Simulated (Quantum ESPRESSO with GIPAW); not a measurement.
# CaF2: NMR parameters from first principles

Wanted: NMR shieldings for each site of CaF2.

Main program and level: Quantum ESPRESSO with GIPAW 8.0dev (patched build); DFT, PBEsol, plane-wave PAW (pslibrary 1.0.0 recipes), scalar-relativistic, GIPAW; a patched development version of the program.

## 1. Set-up

The structure is orthorhombic, space group Pmc2_1 (No. 26). The conventional cell has a = 3.533 Å, b = 4.167 Å, c = 5.978 Å, α = 90.00°, β = 90.00°, γ = 90.00°. Ca has 7 F at 2.22 to 2.43 Å nearest. F has 4 Ca at 2.41 to 2.43 Å nearest. Nearest to F lie 3 Ca at 2.22 to 2.31 Å. Farther neighbours and most contacts between anions are not listed.

The cell is a computed entry of the Materials Project; it need not be the form that is stable at ambient conditions.

This structure had its atoms relaxed beforehand (DFT, PBEsol, plane-wave PAW (pslibrary 1.0.0 recipes), Quantum ESPRESSO with GIPAW), starting from the database entry, since shieldings follow bond lengths closely.

## 2. Self-consistent run

The shielding is a linear response of the occupied states, which this run provides. It is converged far beyond what an energy needs, since the response uses the wavefunctions themselves. No empty states are asked for: the response is solved without them. The mesh has a spacing of 0.36 Å⁻¹ at most. The PAW files were made with ld1.x from the pslibrary 1.0.0 recipes, with GIPAW reconstruction switched on (the recipe of F slightly mended, as the packaged one fails to give a sound file).

The input, scf.in:

```
&control
  calculation = 'scf'
  prefix = 'x'
  outdir = './tmp/'
  pseudo_dir = './'
/
&system
  ibrav = 0
  nat = 6
  ntyp = 2
  ecutwfc = 55
  ecutrho = 330
  nbnd = 24
/
&electrons
  conv_thr = 1.0d-10
  mixing_beta = 0.7
  electron_maxstep = 100
/
ATOMIC_SPECIES
  Ca 40.078 Ca.pbesol-spn-kjpaw_psl.1.0.0-gipaw.UPF
  F 18.998 F.pbesol-n-kjpaw_psl.1.0.0-gipaw.UPF
CELL_PARAMETERS angstrom
  3.53250200 0.00000000 0.00000000
  0.00000000 4.16743900 0.00000000
  0.00000000 0.00000000 5.97777800
ATOMIC_POSITIONS crystal
  Ca 0.00000000 0.85621966 0.20264561
  Ca 0.00000000 0.14378034 0.70264561
  F 0.50000000 0.91820523 0.47852117
  F 0.00000000 0.36838136 0.35183322
  F 0.00000000 0.63161864 0.85183322
  F 0.50000000 0.08179477 0.97852117
K_POINTS automatic
  5 5 3 0 0 0
```

Command:

```console
$ mpirun -np 4 pw.x -nk 4 -in scf.in > scf.out
```

The program printed:

```text
using ibrav=0 with symmetry is DISCOURAGED, use correct ibrav instead

     bravais-lattice index     =            0
     lattice parameter (alat)  =       6.6755  a.u.
     unit-cell volume          =     593.8654 (a.u.)^3
     number of atoms/cell      =            6
     number of atomic types    =            2
     number of electrons       =        48.00
     number of Kohn-Sham states=           24
     kinetic-energy cutoff     =      55.0000  Ry
     charge density cutoff     =     330.0000  Ry
     scf convergence threshold =      1.0E-10
     mixing beta               =       0.7000
     number of iterations used =            8  plain     mixing
     Exchange-correlation= SLA-PW-PSX-PSC
                           (   1   4  10   8   0   0   0)
[...]
Ca               10.00    40.07800     Ca( 1.00)
     F                 7.00    18.99800     F ( 1.00)

      4 Sym. Ops. (no inversion) found ( 2 have fractional translation)
[...]
number of k points=    18
[...]
Dense  grid:    60107 G-vectors     FFT dimensions: (  40,  45,  72)

     Smooth grid:    32779 G-vectors     FFT dimensions: (  32,  40,  54)

     Check: negative core charge=   -0.000003

     Initial potential from superposition of free atoms

     starting charge      47.9908, renormalised to      48.0000
     Starting wfcs are   32 randomized atomic wfcs

     Self-consistent Calculation

     iteration #  1     ecut=    55.00 Ry     beta= 0.70
     Davidson diagonalization with overlap
     ethr =  1.00E-02,  avg # of iterations =  1.4

     total energy              =    -499.06653865 Ry
     estimated scf accuracy    <       0.88440776 Ry

     iteration #  2     ecut=    55.00 Ry     beta= 0.70
     Davidson diagonalization with overlap
     ethr =  1.84E-03,  avg # of iterations =  6.7

     total energy              =    -499.42460093 Ry
     estimated scf accuracy    <       1.27186707 Ry

     iteration #  3     ecut=    55.00 Ry     beta= 0.70
     Davidson diagonalization with overlap
     ethr =  1.84E-03,  avg # of iterations =  2.2

     total energy              =    -499.54829010 Ry
     estimated scf accuracy    <       0.09402446 Ry

[...]
total energy              =    -499.66275994 Ry
[...]
iteration # 19     ecut=    55.00 Ry     beta= 0.70
     Davidson diagonalization with overlap
     ethr =  3.53E-12,  avg # of iterations =  4.8

     total energy              =    -499.66275994 Ry
     estimated scf accuracy    <          1.5E-10 Ry

     iteration # 20     ecut=    55.00 Ry     beta= 0.70
     Davidson diagonalization with overlap
     ethr =  3.05E-13,  avg # of iterations =  5.9

     End of self-consistent calculation
     [one-electron energies left out]

!    total energy              =    -499.66275994 Ry
     total all-electron energy =     -3515.988117 Ry
     estimated scf accuracy    <          7.2E-12 Ry

     The total energy is the sum of the following terms:
     one-electron contribution =    -145.01069253 Ry
     hartree contribution      =      97.93729087 Ry
     xc contribution           =     -62.08285210 Ry
     ewald contribution        =    -230.86222376 Ry
     one-center paw contrib.   =    -159.64428241 Ry

     convergence has been achieved in  20 iterations
[...]
JOB DONE.
```

Run time: 27 s. Hardware: 4 MPI ranks of Arm Neoverse V2, shared host; peak memory 0.62 GiB; 1.8 min of CPU time.

It converged in 20 cycles to an estimated accuracy of 7e-12 Ry, on 18 irreducible k-points.

## 3. Magnetic response

The job finds the current that a weak uniform field induces (applied as a long wave, q_gipaw) and the field that this current makes at each nucleus. On atoms with p or d valence electrons much of the paramagnetic part arises close to the nucleus, where the PAW partial waves rebuild the true states. pawproj makes the reconstruction use the PAW data sets' own projectors.

The input, nmr.in:

```
&inputgipaw
  job = 'nmr'
  prefix = 'x'
  tmp_dir = './tmp/'
  restart_mode = 'from_scratch'
  verbosity = 'low'
  q_gipaw = 0.01
  spline_ps = .true.
  conv_threshold = 1.0d-11
  use_nmr_macroscopic_shape = .false.
  pawproj(1) = .true.
  pawproj(2) = .true.
/
```

Command:

```console
$ mpirun -np 4 gipaw.x -in nmr.in > nmr.out
```

The program printed:

```text
[banner, memory and clock lines left out]
[a note of our patched build left out]

     Parallelizing q-star over 1 images

     IMPORTANT: XC functional enforced from input :
     Exchange-correlation= PBESOL
                           (   1   4  10   8   0   0   0)
     Any further DFT definition will be discarded
     Please, verify this is what you really want

     Check: negative core charge=   -0.000003
[...]
projs nearly linearly dependent: l=0  n1,n2= 1, 2  s=  0.99168239
[...]
alpha_pv=     73.0878 eV

     spline_ps is .false., expect some extrapolation errors

     q-space interpolation up to    66.00 Rydberg

     GIPAW job: nmr
     NMR macroscopic correction: no
[...]
Computing the magnetic susceptibility     isolve=0    ethr=  0.1000E-10
     Starting from scratch
     k-point #    1 of    18      pool #  1    cpu time:       0.7
[...]
End of magnetic susceptibility calculation

     f-sum rule (1st term):
           -43.5937          0.0000          0.0000
             0.0000        -43.5644          0.0000
             0.0000          0.0000        -43.5852

     f-sum rule (2nd term):
            -2.0067          0.0000          0.0000
             0.0000         -2.0360          0.0000
             0.0000          0.0000         -2.0152

     f-sum rule (should be   -45.5915):
           -45.6003          0.0000          0.0000
             0.0000        -45.6005          0.0000
             0.0000          0.0000        -45.6005

[... susceptibilities left out ...]
     Contributions to the NMR chemical shifts: -------------------------------

     Macroscopic shape contribution in ppm:                    0.00
             0.0000          0.0000          0.0000
             0.0000          0.0000          0.0000
             0.0000          0.0000          0.0000

     Core contribution in ppm:

     Atom  1  Ca  pos: (  0.000000  1.010118  0.342921)  core sigma:        1264.01
     Atom  2  Ca  pos: (  0.000000  0.169624  1.189032)  core sigma:        1264.01
     Atom  3  F   pos: (  0.500000  1.083245  0.809764)  core sigma:         305.83
     Atom  4  F   pos: (  0.000000  0.434595  0.595380)  core sigma:         305.83
     Atom  5  F   pos: (  0.000000  0.745147  1.441491)  core sigma:         305.83
     Atom  6  F   pos: (  0.500000  0.096497  1.655875)  core sigma:         305.83

     Bare contribution in ppm:

     Atom  1  Ca  pos: (  0.000000  1.010118  0.342921)  bare sigma:         103.01
[...]
Atom  2  Ca  pos: (  0.000000  0.169624  1.189032)  bare sigma:         103.01
[...]
Atom  3  F   pos: (  0.500000  1.083245  0.809764)  bare sigma:          73.31
[...]
Atom  4  F   pos: (  0.000000  0.434595  0.595380)  bare sigma:          65.92
[...]
Atom  5  F   pos: (  0.000000  0.745147  1.441491)  bare sigma:          65.92
[...]
Atom  6  F   pos: (  0.500000  0.096497  1.655875)  bare sigma:          73.31
[...]
Diamagnetic contribution in ppm:

     Atom  1  Ca  pos: (  0.000000  1.010118  0.342921)  dia sigma:          -3.46
[...]
Atom  2  Ca  pos: (  0.000000  0.169624  1.189032)  dia sigma:          -3.46
[...]
Atom  3  F   pos: (  0.500000  1.083245  0.809764)  dia sigma:          43.05
[...]
Atom  4  F   pos: (  0.000000  0.434595  0.595380)  dia sigma:          43.16
[...]
Atom  5  F   pos: (  0.000000  0.745147  1.441491)  dia sigma:          43.16
[...]
Atom  6  F   pos: (  0.500000  0.096497  1.655875)  dia sigma:          43.05
[...]
Paramagnetic contribution in ppm:

     Atom  1  Ca  pos: (  0.000000  1.010118  0.342921)  para sigma:        -514.26
[...]
Atom  2  Ca  pos: (  0.000000  0.169624  1.189032)  para sigma:        -514.26
[...]
Atom  3  F   pos: (  0.500000  1.083245  0.809764)  para sigma:         101.99
[...]
Atom  4  F   pos: (  0.000000  0.434595  0.595380)  para sigma:          68.30
[...]
Atom  5  F   pos: (  0.000000  0.745147  1.441491)  para sigma:          68.30
[...]
Atom  6  F   pos: (  0.500000  0.096497  1.655875)  para sigma:         101.99
[...]
Paramagnetic US occ-occ contribution in ppm:

     Atom  1  Ca  pos: (  0.000000  1.010118  0.342921)  para_oo sigma:          -3.30
[...]
Atom  2  Ca  pos: (  0.000000  0.169624  1.189032)  para_oo sigma:          -3.30
[...]
Atom  3  F   pos: (  0.500000  1.083245  0.809764)  para_oo sigma:           1.02
[...]
Atom  4  F   pos: (  0.000000  0.434595  0.595380)  para_oo sigma:           1.34
[...]
Atom  5  F   pos: (  0.000000  0.745147  1.441491)  para_oo sigma:           1.34
[...]
Atom  6  F   pos: (  0.500000  0.096497  1.655875)  para_oo sigma:           1.02
[...]
Paramagnetic US L_R Q_R contribution in ppm:

     Atom  1  Ca  pos: (  0.000000  1.010118  0.342921)  para_lq sigma:         260.98
[...]
Atom  2  Ca  pos: (  0.000000  0.169624  1.189032)  para_lq sigma:         260.98
[...]
Atom  3  F   pos: (  0.500000  1.083245  0.809764)  para_lq sigma:        -319.79
[...]
Atom  4  F   pos: (  0.000000  0.434595  0.595380)  para_lq sigma:        -318.68
[...]
Atom  5  F   pos: (  0.000000  0.745147  1.441491)  para_lq sigma:        -318.68
[...]
Atom  6  F   pos: (  0.500000  0.096497  1.655875)  para_lq sigma:        -319.79
[...]
Total NMR chemical shifts in ppm: ---------------------------------------
     (adopting the Simpson convention for anisotropy and asymmetry)-----------

     Atom  1  Ca  pos: (  0.000000  1.010118  0.342921)  Total sigma:        1106.97
          1076.4309          0.0000         -0.0000
             0.0000       1119.6768         -7.3073
             0.0000         -8.4412       1124.8147

     Ca      1    anisotropy:    -45.81    eta:    0.5424
[...]
Atom  2  Ca  pos: (  0.000000  0.169624  1.189032)  Total sigma:        1106.97
[... its tensor is left out ...]
     Atom  3  F   pos: (  0.500000  1.083245  0.809764)  Total sigma:         205.41
           276.2403          0.0000          0.0000
             0.0000        132.9818         55.2766
             0.0000         52.4551        206.9939

     F       3    anisotropy:   -151.16    eta:    0.4059
[...]
Atom  4  F   pos: (  0.000000  0.434595  0.595380)  Total sigma:         165.85
            76.2479          0.0000         -0.0000
             0.0000        264.6781        -64.0620
             0.0000        -60.7010        156.6367

     F       4    anisotropy:    190.99    eta:    0.4075
[...]
Atom  5  F   pos: (  0.000000  0.745147  1.441491)  Total sigma:         165.85
[... its tensor is left out ...]
     Atom  6  F   pos: (  0.500000  0.096497  1.655875)  Total sigma:         205.41
[... its tensor is left out ...]
```

Run time: 2.9 min. Hardware: 4 MPI ranks; peak memory 0.36 GiB.

The f-sum rule is met to 0.0090 of 45.6 (0.02 %). Converged shieldings require that this miss be small, but a small miss does not prove them.

From the symmetric part of each tensor, with principal values σ11 ≤ σ22 ≤ σ33: σ_iso is their mean, the span is σ33 − σ11 and the skew 3(σ_iso − σ22)/span. (gipaw.x prints an anisotropy in another convention.)

```csv
site,atom no.,atoms in cell,σ_iso (ppm),span (ppm),skew
Ca,1,2,1107,54,-0.39
F(1),3,2,205.4,171.6,-0.52
F(2),4,2,165.9,216.9,0.52
```

The macroscopic shape term is switched off. For a spherical sample the valence susceptibility of this run would add about 7 ppm to every site, a rough estimate, since the susceptibility converges slowly and lacks part of the PAW terms. Differences within the crystal don't depend on it, but shieldings of different compounds can't be compared to better than a few ppm without it.

In this run the largest span is that of F(2) (site symmetry m), with principal values 76.2, 128.1 and 293.2 ppm.

43Ca also has a quadrupolar coupling here. It is not given: on PAW files the efg job of this gipaw.x leaves out the augmentation charge of neighbouring atoms and can miss by tens of per cent.

## 4. Sites, surroundings and shifts

Covalently bonded atoms count as neighbours within 1.18 times the sum of their radii. Otherwise a cation's neighbours lie within 1.2 times its shortest bond (1.3 for large cations, each anion's radius taken off where they differ), and an anion's are the cations that count it.

```csv
site,atom no.,atoms in cell,surroundings,bonds (Å),σ_iso (ppm)
Ca,1,2,CaF7,2.22 to 2.43,1107
F(1),3,2,bound to Ca4,2.41 to 2.43,205.4
F(2),4,2,bound to Ca3,2.22 to 2.31,165.9
```

By surroundings the F shieldings are 3-coordinate: 165.9; 4-coordinate: 205.4 ppm.

Simulated spectrum: 19F MAS at 100 kHz, 11.7 T (468.9 MHz), lines broadened by 2 ppm; the axis counts ppm from the isotropic position of F(1), as −Δσ; rigid lattice, with dipolar and J couplings left out. Its lines over 1.5 % of the strongest:

```csv
offset (ppm),area
252.8,0.03
213.3,0.02
39.6,0.98
0.0,1.00
-173.7,0.02
-213.3,0.02
```

Spinning sidebands lie 213.3 ppm apart.

At this broadening the 2 isotropic lines are resolved; in a real sample the residual dipolar coupling among these abundant spins may hide that.

## 5. What came out

* 19F shielding without shape term: 165.9, 205.4 ppm
* 43Ca shielding without shape term: 1107 ppm

What this shows: 19F has 2 sites, in the ratio 1:1: F(2) (bound to Ca3) at a shielding of 165.9 and F(1) (bound to Ca4) at a shielding of 205.4 ppm, shape term left out. A shift needs a reference, δ = σ_ref − σ, fixed on measured compounds; for 19F of this kind at this level too few were at hand, or they scattered too widely about a line, so none is given. No sound run at another cutoff or mesh is at hand, so convergence rests on the f-sum rule and on experience with these files. Semilocal functionals place the empty 3d states of Ca too low, which is known to deshield neighbouring F too much. This build of gipaw.x prints that it is not audited and that its numbers are no references by themselves. It also reports spline_ps as false although the input sets it; why was not traced.

[Banner, clock, file and message-heading lines were taken out of the pw.x and gipaw.x logs.]

[Logs are printed without paths, hosts, clocks, repeated set-up lines and the standing remarks that a program may print on its own settings, such as how far it seeks lower states.]

[Hosts, paths, dates, database ids (printed as entryN), source tags and the programs' standing remarks are cut or masked in the printed files.]

[Where no reference line passes its bar on scatter, no shift is given, so a measured shift of this compound may stand uncompared.]
